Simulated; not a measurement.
# Carriers in SnO2, part 2 of 4

Wanted: the gap, valleys, effective masses and constant-relaxation-time transport of SnO2.

DFT PBEsol, scalar-relativistic, plane waves, PAW; PAW set soft_1.

So far, gap on the ground-state mesh (eV): step 2 (a first look on a coarse mesh) 2.08.

## (3) Relaxing the structure

Gaps and masses hang on the geometry, which is therefore relaxed at this level first.

Input file input.yaml:

```yaml
crystal:
  lattice:
    - [3.2305756168, 0.0, 0.0]
    - [-1.6152878084, 2.797760553, 0.0]
    - [0.0, 0.0, 10.790562]
  atoms:
    - { symbol: Sn, position: [0.0, 0.0, 0.5] }
    - { symbol: Sn, position: [0.0, 0.0, 0.0] }
    - { symbol: O, position: [0.66666667, 0.33333333, 0.405862] }
    - { symbol: O, position: [0.66666667, 0.33333333, 0.094138] }
    - { symbol: O, position: [0.33333333, 0.66666667, 0.594138] }
    - { symbol: O, position: [0.33333333, 0.66666667, 0.905862] }
kpoints:
  mp_grid: { grid: [9, 9, 2] }
hamiltonian:
  xc: pbesol
  pseudopotentials: { kind: paw, paw: { folder: soft_1 }, xc_functional: pbe }
scf:
  occupations: { method: gaussian, width: 0.02 }
output:
  forces: true
  stress: true
  eigenvalues: true
  write_density: true
  write_potential: true
  elf: true
  volumetric_format: npy
basis:
  ecutwfc: 600.0
relax:
  adjacent_minimum: "off"
  f_tol: 0.005
  max_steps: 80
  cell: { stress_tol: 0.05 }
```

The run is started by

```sh
dft run input.yaml --threads 4 --pin off --max-ram 16384MiB --backend cpu --events-out ev --progress --plain --runs-dir out
```

Numbers of over 12 decimals in the logs are rounded to 6 here.

The program printed:

```text
[...]
Crystal: 6 atoms, lattice volume = 97.529 Å³
Basis set: ecut = 600 eV, 3259 PW (Γ), exchange–correlation on 54×54×180 points (8 copies of the dense FFT grid, shifted against one another)
Bands: 32, of which v1, the nominal top of the filled ones, is band 26 counted from 1 (25 counted from 0)
Symmetry: 24 space group operations
[...]
k-points: 24 of 162
[...]
SCF iter   1: F=—  HF=-14142.700897 eV  |F-HF|=—  |Δ(HF+E_count)|=         —  Δρ=5.35e-2  dr2=2.25e0  ethr=3.10e-3  ⟨swp⟩=6.6  Hψ=3610  notcnv=0
[...]
SCF iter   8: F=-14142.105280 eV  HF=-14142.105279 eV  |F-HF|=4.52e-8  |Δ(HF+E_count)|=   3.57e-6  Δρ=5.72e-6  dr2=2.97e-8  ethr=1.92e-10  ⟨swp⟩=18.8  Hψ=7435  notcnv=0
SCF 1 converged in 8 iterations: F = -14142.105280 eV  dr2 = 2.97e-8
  Residual-converged pass: ⟨swp⟩=1.0  Hψ=864  notcnv=0  max |occ|·‖R‖ = 7.0e-9 eV (tolerance 1.0e-8 eV)  dr2=2.97e-8  dr2_onsite=1.69e-9  max |Δocc| = 0.0e0
[...]
relax step   1: F+E_penalty+E_count = -14142.10527951 eV  Δ(F+E_penalty+E_count) = +0.000e0 eV  max|allowed force component| = 3.911e-1 eV/Å  Δτ_max = 0.0000 Å  P = -4.374 GPa  Ω = 97.529 Å³  (8 SCF iters, dr2 threshold 1.00e-7 eV, accepted)
Crystal: 6 atoms, lattice volume = 96.190 Å³
[...]
iter 1 solved again at ethr=3.96e-5 eV; its pass at ethr=3.10e-3 eV (dr2=2.06e-2 eV) is discarded
[...]
SCF iter   6: F=-14142.157768 eV  HF=-14142.157768 eV  |F-HF|=6.00e-8  |Δ(HF+E_count)|=   1.55e-6  Δρ=6.18e-6  dr2=4.13e-8  ethr=1.15e-9  ⟨swp⟩=13.8  Hψ=6811  notcnv=0
SCF 2 converged in 6 iterations: F = -14142.157768 eV  dr2 = 4.13e-8
relax step   2: F+E_penalty+E_count = -14142.15776811 eV  Δ(F+E_penalty+E_count) = -5.249e-2 eV  max|allowed force component| = 9.744e-2 eV/Å  Δτ_max = 0.0163 Å  P = +0.210 GPa  Ω = 96.190 Å³  energy of the carried Pulay correction = +1.009e-4 eV  (6 SCF iters, dr2 threshold 6.00e-7 eV, accepted)
Crystal: 6 atoms, lattice volume = 97.762 Å³
Basis set: ecut = 600 eV, 3273 PW (Γ), exchange–correlation on 54×54×180 points (8 copies of the dense FFT grid, shifted against one another)
[...]
SCF iter   6: F=-14142.162724 eV  HF=-14142.162724 eV  |F-HF|=1.74e-7  |Δ(HF+E_count)|=   1.84e-6  Δρ=5.89e-6  dr2=4.64e-8  ethr=1.14e-9  ⟨swp⟩=13.8  Hψ=6617  notcnv=0
SCF 3 converged in 6 iterations: F = -14142.162724 eV  dr2 = 4.64e-8
relax step   3: F+E_penalty+E_count = -14142.16272450 eV  Δ(F+E_penalty+E_count) = -4.956e-3 eV  max|allowed force component| = 3.764e-2 eV/Å  Δτ_max = 0.0239 Å  P = +0.338 GPa  Ω = 97.762 Å³  energy of the carried Pulay correction = -1.738e-5 eV  (6 SCF iters, dr2 threshold 5.93e-7 eV, accepted)
[... from here on, the SCF cycles and remarks between the steps are left out ...]
relax step   4: F+E_penalty+E_count = -14142.16453430 eV  Δ(F+E_penalty+E_count) = -1.810e-3 eV  max|allowed force component| = 3.696e-2 eV/Å  Δτ_max = 0.0108 Å  P = +0.236 GPa  Ω = 98.891 Å³  energy of the carried Pulay correction = -1.013e-4 eV  (5 SCF iters, dr2 threshold 6.00e-7 eV, accepted)
relax step   5: F+E_penalty+E_count = -14142.16761269 eV  Δ(F+E_penalty+E_count) = -3.078e-3 eV  max|allowed force component| = 1.927e-3 eV/Å  Δτ_max = 0.0207 Å  P = +0.044 GPa  Ω = 101.348 Å³  energy of the carried Pulay correction = -2.804e-4 eV  (6 SCF iters, dr2 threshold 5.96e-7 eV, accepted)
relax step   6: F+E_penalty+E_count = -14142.16932589 eV  Δ(F+E_penalty+E_count) = -1.713e-3 eV  max|allowed force component| = 2.653e-2 eV/Å  Δτ_max = 0.0310 Å  P = +0.189 GPa  Ω = 104.583 Å³  energy of the carried Pulay correction = -5.095e-4 eV  (7 SCF iters, dr2 threshold 4.35e-8 eV, accepted)
relax step   7: F+E_penalty+E_count = -14142.16991396 eV  Δ(F+E_penalty+E_count) = -5.881e-4 eV  max|allowed force component| = 1.437e-2 eV/Å  Δτ_max = 0.0194 Å  P = +0.078 GPa  Ω = 106.955 Å³  energy of the carried Pulay correction = -6.731e-4 eV  (6 SCF iters, dr2 threshold 1.29e-7 eV, accepted)
relax step   8: F+E_penalty+E_count = -14142.17002908 eV  Δ(F+E_penalty+E_count) = -1.151e-4 eV  max|allowed force component| = 5.770e-3 eV/Å  Δτ_max = 0.0125 Å  P = +0.034 GPa  Ω = 108.543 Å³  energy of the carried Pulay correction = -7.804e-4 eV  (6 SCF iters, dr2 threshold 3.36e-8 eV, accepted)
relax step   9: F+E_penalty+E_count = -14142.17001241 eV  Δ(F+E_penalty+E_count) = +1.667e-5 eV  max|allowed force component| = 2.203e-4 eV/Å  Δτ_max = 0.0053 Å  P = -0.003 GPa  Ω = 109.246 Å³  energy of the carried Pulay correction = -8.274e-4 eV  (7 SCF iters, dr2 threshold 2.08e-9 eV, accepted)
relax step  10: F+E_penalty+E_count = -14142.17000372 eV  Δ(F+E_penalty+E_count) = +8.690e-6 eV  max|allowed force component| = 4.618e-4 eV/Å  Δτ_max = 0.0012 Å  P = +0.006 GPa  Ω = 109.387 Å³  energy of the carried Pulay correction = -8.368e-4 eV  (7 SCF iters, accepted)
Basis set: ecut = 600 eV, 3661 PW (Γ), exchange–correlation on 54×54×200 points (8 copies of the dense FFT grid, shifted against one another)
[...]
SCF iter   6: F=-14142.171002 eV  HF=-14142.171002 eV  |F-HF|=1.15e-10  |Δ(HF+E_count)|=   1.22e-9  Δρ=1.15e-7  dr2=3.10e-11  ethr=1.00e-12  ⟨swp⟩=6.4  Hψ=4603  notcnv=0
SCF 11 converged in 6 iterations: F = -14142.171002 eV  dr2 = 3.10e-11
relax step  11: F+E_penalty+E_count = -14142.17100181 eV  Δ(F+E_penalty+E_count) = -9.981e-4 eV  max|allowed force component| = 1.747e-4 eV/Å  Δτ_max = 0.0000 Å  P = +0.007 GPa  Ω = 109.387 Å³  stress off target by 1.15e-2 GPa  SCF on the basis re-selected at this cell (its energy is not comparable with the rows above)  (6 SCF iters)
basis re-selected at this cell: Δ(F+E_penalty+E_count) = -9.981e-4 eV, ΔP = +0.001 GPa vs the last step (what re-selecting the basis moved, of the pressure what is left beyond the Pulay correction that the steps carried, after the strain that the cell walked since its last selection, with what the two solves' SCF thresholds leave and, on support functions, any second-order correction that the steps lacked; it is no measure of the basis error at this ecutwfc). The dense FFT grid was sized anew with the basis: this SCF ran on 27×27×100 points, the steps before it on 27×27×90, so part of this shift can come from that change (see relax.cell in the input reference). [rest of the remark cut]
SCF converged after 6 iterations
Free energy (F): -14142.171002 eV
[...]
Internal energy: -14142.171002 eV  (E = F + TS)
E sigma→0 (E₀):  -14142.171002 eV
Fermi energy:    4.232595 eV
[...]
--- Forces (eV/Å), atoms counted from 1 ---
  atom   1  Sn    -0.00000000     0.00000000     0.00000000
  atom   2  Sn    -0.00000000    -0.00000000     0.00000000
  atom   3  O     -0.00000000    -0.00000000    -0.00017472
  atom   4  O     -0.00000000    -0.00000000     0.00017472
  atom   5  O      0.00000000     0.00000000     0.00017472
  atom   6  O     -0.00000000     0.00000000    -0.00017472
  max |Σ_I F_I| component: 2.31e-17 eV/Å
--- Stress (GPa, compression-positive) ---
        0.005492       0.000000      -0.000000
        0.000000       0.005492      -0.000000
       -0.000000      -0.000000       0.011460
  P = ⅓ Tr σ = 0.0075 GPa (0.075 kbar)
--- Band table (eV; the first three rows and the last of 24) ---
  k-point 0: bands = [... 22 lower, 2.1986, 2.2010, 2.2010, 2.3777, 5.5383, 5.8546, 8.6474, 8.8160, ... 2 higher]
  k-point 1: bands = [... 22 lower, 2.1998, 2.1998, 2.2801, 2.2801, 5.6951, 5.6951, 8.7354, 8.7354, ... 2 higher]
  k-point 2: bands = [... 22 lower, 2.3261, 2.3289, 2.5081, 2.6333, 6.1626, 6.4248, 9.0676, 9.2851, ... 2 higher]
  k-point 23: bands = [... 22 lower, 2.7242, 2.7242, 2.7710, 2.7710, 9.4225, 9.4225, 12.8653, 12.8653, ... 2 higher]
--- Relaxed structure (10 steps of the walk, 10 accepted, 1 SCFs on fresh bases) ---
  F+E_penalty+E_count = -14142.17100181 eV   max|allowed force component| = 1.747e-4 eV/Å   (the final SCF, on the basis selected at the relaxed cell)
  cell:  # Å, volume = 109.3866 Å³
    - [3.191401, 0, 0.0]
    - [-1.595701, 2.763834, 0.0]
    - [0.0, 0.0, 12.401401]
  atoms:
    - { symbol: Sn, position: [0, 0, 0.5] }
    - { symbol: Sn, position: [0, 0, 1.3396919425024763e-19] }
    - { symbol: O, position: [0.666667, 0.333333, 0.418932] }
    - { symbol: O, position: [0.666667, 0.333333, 0.081068] }
    - { symbol: O, position: [0.333333, 0.666667, 0.581068] }
    - { symbol: O, position: [0.333333, 0.666667, 0.918932] }
```

Elapsed: 26 s, on 4 threads of Arm Neoverse V1, shared host; peak memory 0.54 GiB; 99 s of CPU time.

The steps of the relaxation:

```csv
step,energy less that of the first step (eV),largest force component (eV/Å),pressure (GPa),volume (Å³)
1,0.0000,0.3911,-4.37,97.53
2,-0.0525,0.0974,0.21,96.19
3,-0.0574,0.0376,0.34,97.76
4,-0.0593,0.0370,0.24,98.89
5,-0.0623,0.0019,0.04,101.35
6,-0.0640,0.0265,0.19,104.58
7,-0.0646,0.0144,0.08,106.96
8,-0.0647,0.0058,0.03,108.54
9,-0.0647,0.0002,0.00,109.25
10,-0.0647,0.0005,0.01,109.39
11*,-0.0657,0.0002,0.01,109.39
```

Relaxation steps marked * repeat the geometry before them on a plane-wave basis chosen anew for their cell, so energy and pressure can jump there.

The run keeps the 24 symmetry operations that it works with, so distortions that break them were not tested.

```csv
cell as run,before,after,change
a (Å),3.231,3.191,-1.2 %
b (Å),3.231,3.191,-1.2 %
c (Å),10.791,12.401,+14.9 %
volume (Å³/atom),16.25,18.23,+12.2 %
```

The atoms that moved most (Å, as changes of fractional coordinates times the final cell):

```csv
atom,dx,dy,dz,length
O4,0.000,0.000,-0.162,0.162
O3,0.000,0.000,0.162,0.162
O5,0.000,0.000,-0.162,0.162
O6,0.000,0.000,0.162,0.162
```

Final coordinates:

```cif
data_structure
_symmetry_space_group_name_H-M 'P 1'
_symmetry_Int_Tables_number 1
_cell_length_a 3.1914
_cell_length_b 3.1914
_cell_length_c 12.4014
_cell_angle_alpha 90.000
_cell_angle_beta 90.000
_cell_angle_gamma 120.000
_cell_volume 109.39
loop_
_atom_site_label
_atom_site_type_symbol
_atom_site_fract_x
_atom_site_fract_y
_atom_site_fract_z
_atom_site_occupancy
Sn1 Sn 0.00000 0.00000 0.50000 1
Sn2 Sn 0.00000 0.00000 0.00000 1
O3 O 0.66667 0.33333 0.41893 1
O4 O 0.66667 0.33333 0.08107 1
O5 O 0.33333 0.66667 0.58107 1
O6 O 0.33333 0.66667 0.91893 1
```

This step gave:

* free energy: -14142.1710 eV
* pressure: 0.007482 GPa
* energy per atom: -2357.0285 eV
* volume per atom: 18.23 Å³/atom
* VBM k: 0.2222, 0.2222, 0
* gap on the ground-state mesh: 2.612 eV
* direct gap on the ground-state mesh: 3.161 eV

Valence density in the ac plane at fractional y = 0.000, with atoms of Sn within 0.2 Å of it. It is the smooth field of the valence electrons, not physical close to the nuclei.

Ten steps, logarithmic in the rise over the least value, from '_' (0 e/Å³) to '@' (11 e/Å³), each cell a mean:
```
@@@@%%**==--::::::::::--==**%%@@
++++==--::::----------::::--==++
............::::::::::..........
______________......____________
________________________________
________________________________
________________________________
________________________________
__________..............________
::::::::::::::::--::::::::::::::
##****==------------------==****
@@@@%%##++--::::::::::--++##%%@@
@@@@%%**==--::::::::::--==**%%@@
++====--::::----------::::--====
............::::::::::..........
______________......____________
________________________________
________________________________
________________________________
________________________________
__________..............________
::::::::::::::::--::::::::::::::
##****==------------------==****
@@@@%%##++--::::::::::--++##%%@@
```
Columns run along a (3.2 Å), rows up along c (12.4 Å). Atoms in or near the plane, at fractional coordinates: Sn at (0.00, 0.50), Sn at (0.00, 0.00).

ELF in the ac plane at fractional y = 0.000, with atoms of Sn within 0.2 Å of it. It is the smooth field of the valence electrons, not physical close to the nuclei.

Ten even steps from '0' (0.00) to '9' (0.60), each cell a mean:
```
0012333343333210
3333357898753333
1112357999753211
0000124565421000
0000001111100000
0000000000000000
0000000000000000
0000012232210000
0001246777642100
2222368999863222
2223345777543322
0001332222233100
0012333333333210
3333357898753333
1112357999753211
0000134565431000
0000001111100000
0000000000000000
0000000000000000
0000012333210000
0001246777642100
2222368999863222
2223345777543322
0001332222233100
```
Columns run along a (3.2 Å), rows up along c (12.4 Å). Atoms in or near the plane, at fractional coordinates: Sn at (0.00, 0.50), Sn at (0.00, 0.00).

Electrostatic potential energy in the ac plane at fractional y = 0.000, with atoms of Sn within 0.2 Å of it. With pseudopotentials it is smooth inside the atoms' cores, unlike the true potential.

Ten even steps from '0' (-25 eV) to '9' (11 eV), each cell a mean:
```
7630157888751036
1224678888876422
7788899999998887
9999999999999999
9999999999999999
9999999999999999
9999999999999999
9999999999999999
8999999999999999
6667888888888766
1101467888764101
9960047787740069
7730157887751037
1224678888876422
7788899999998887
9999999999999999
9999999999999999
9999999999999999
9999999999999999
9999999999999999
9999999999999999
6667888888888766
2111467888764111
9960047787740069
```
Columns run along a (3.2 Å; values clipped at the 3rd and 97th percentile), rows up along c (12.4 Å). Atoms in or near the plane, at fractional coordinates: Sn at (0.00, 0.50), Sn at (0.00, 0.00).

## (4) Relaxation

This relaxation starts from the cell in which the run before ended, with a plane-wave basis chosen for that cell.

input.yaml, the sections that differ from step 3:

```yaml
crystal:
  lattice:
    - [3.1914010177, 0.0, 0.0]
    - [-1.5957005089, 2.763834355, 0.0]
    - [0.0, 0.0, 12.4014007039]
  atoms:
    - { symbol: Sn, position: [0.0, 0.0, 0.5] }
    - { symbol: Sn, position: [0.0, 0.0, 0.0] }
    - { symbol: O, position: [0.6666666667, 0.3333333333, 0.4189321298] }
    - { symbol: O, position: [0.6666666667, 0.3333333333, 0.0810678702] }
    - { symbol: O, position: [0.3333333333, 0.6666666667, 0.5810678702] }
    - { symbol: O, position: [0.3333333333, 0.6666666667, 0.9189321298] }
# kpoints, hamiltonian, scf, output, basis, relax: as in step 3
```

The program printed:

```text
[...]
Crystal: 6 atoms, lattice volume = 109.387 Å³
Basis set: ecut = 600 eV, 3661 PW (Γ), exchange–correlation on 54×54×200 points (8 copies of the dense FFT grid, shifted against one another)
Bands: 32, of which v1, the nominal top of the filled ones, is band 26 counted from 1 (25 counted from 0)
Symmetry: 24 space group operations
[...]
k-points: 24 of 162
[...]
cell:  # Å, volume = 109.3866 Å³
    - [3.191401, 2.8867528655457915e-11, 0.0]
    - [-1.595701, 2.763834, 0.0]
    - [0.0, 0.0, 12.4014007039]
  atoms:
    - { symbol: Sn, position: [0.0, 0.0, 0.500000] }
    - { symbol: Sn, position: [0.0, 0.0, 0.0] }
    - { symbol: O, position: [0.666667, 0.333333, 0.418932] }
    - { symbol: O, position: [0.666667, 0.333333, 0.081068] }
    - { symbol: O, position: [0.333333, 0.666667, 0.5810678702] }
    - { symbol: O, position: [0.333333, 0.666667, 0.9189321298] }
[key lines of the parts left out:]
SCF converged after 5 iterations
Free energy (F): -14142.171002 eV
Fermi energy:    4.232598 eV
P = ⅓ Tr σ = 0.0075 GPa (0.075 kbar)
```

Run time: 5.6 s. Hardware: 4 threads; peak memory 0.54 GiB.

Little changed from the start: no atom moved by 0.005 Å and no cell edge by 0.1 %.

Numbers from this step:

```
pressure : 0.007487 GPa
```

(Continued in part 3 of 4.)

[Launcher and loader lines and one remark on files are left out of these logs.]

[Logs are printed without paths, hosts, clocks, repeated set-up lines and the standing remarks that a program may print on its own settings, such as how far it seeks lower states.]

[Hosts, paths, dates, database ids (printed as entryN), source tags and the programs' standing remarks are cut or masked in the printed files.]
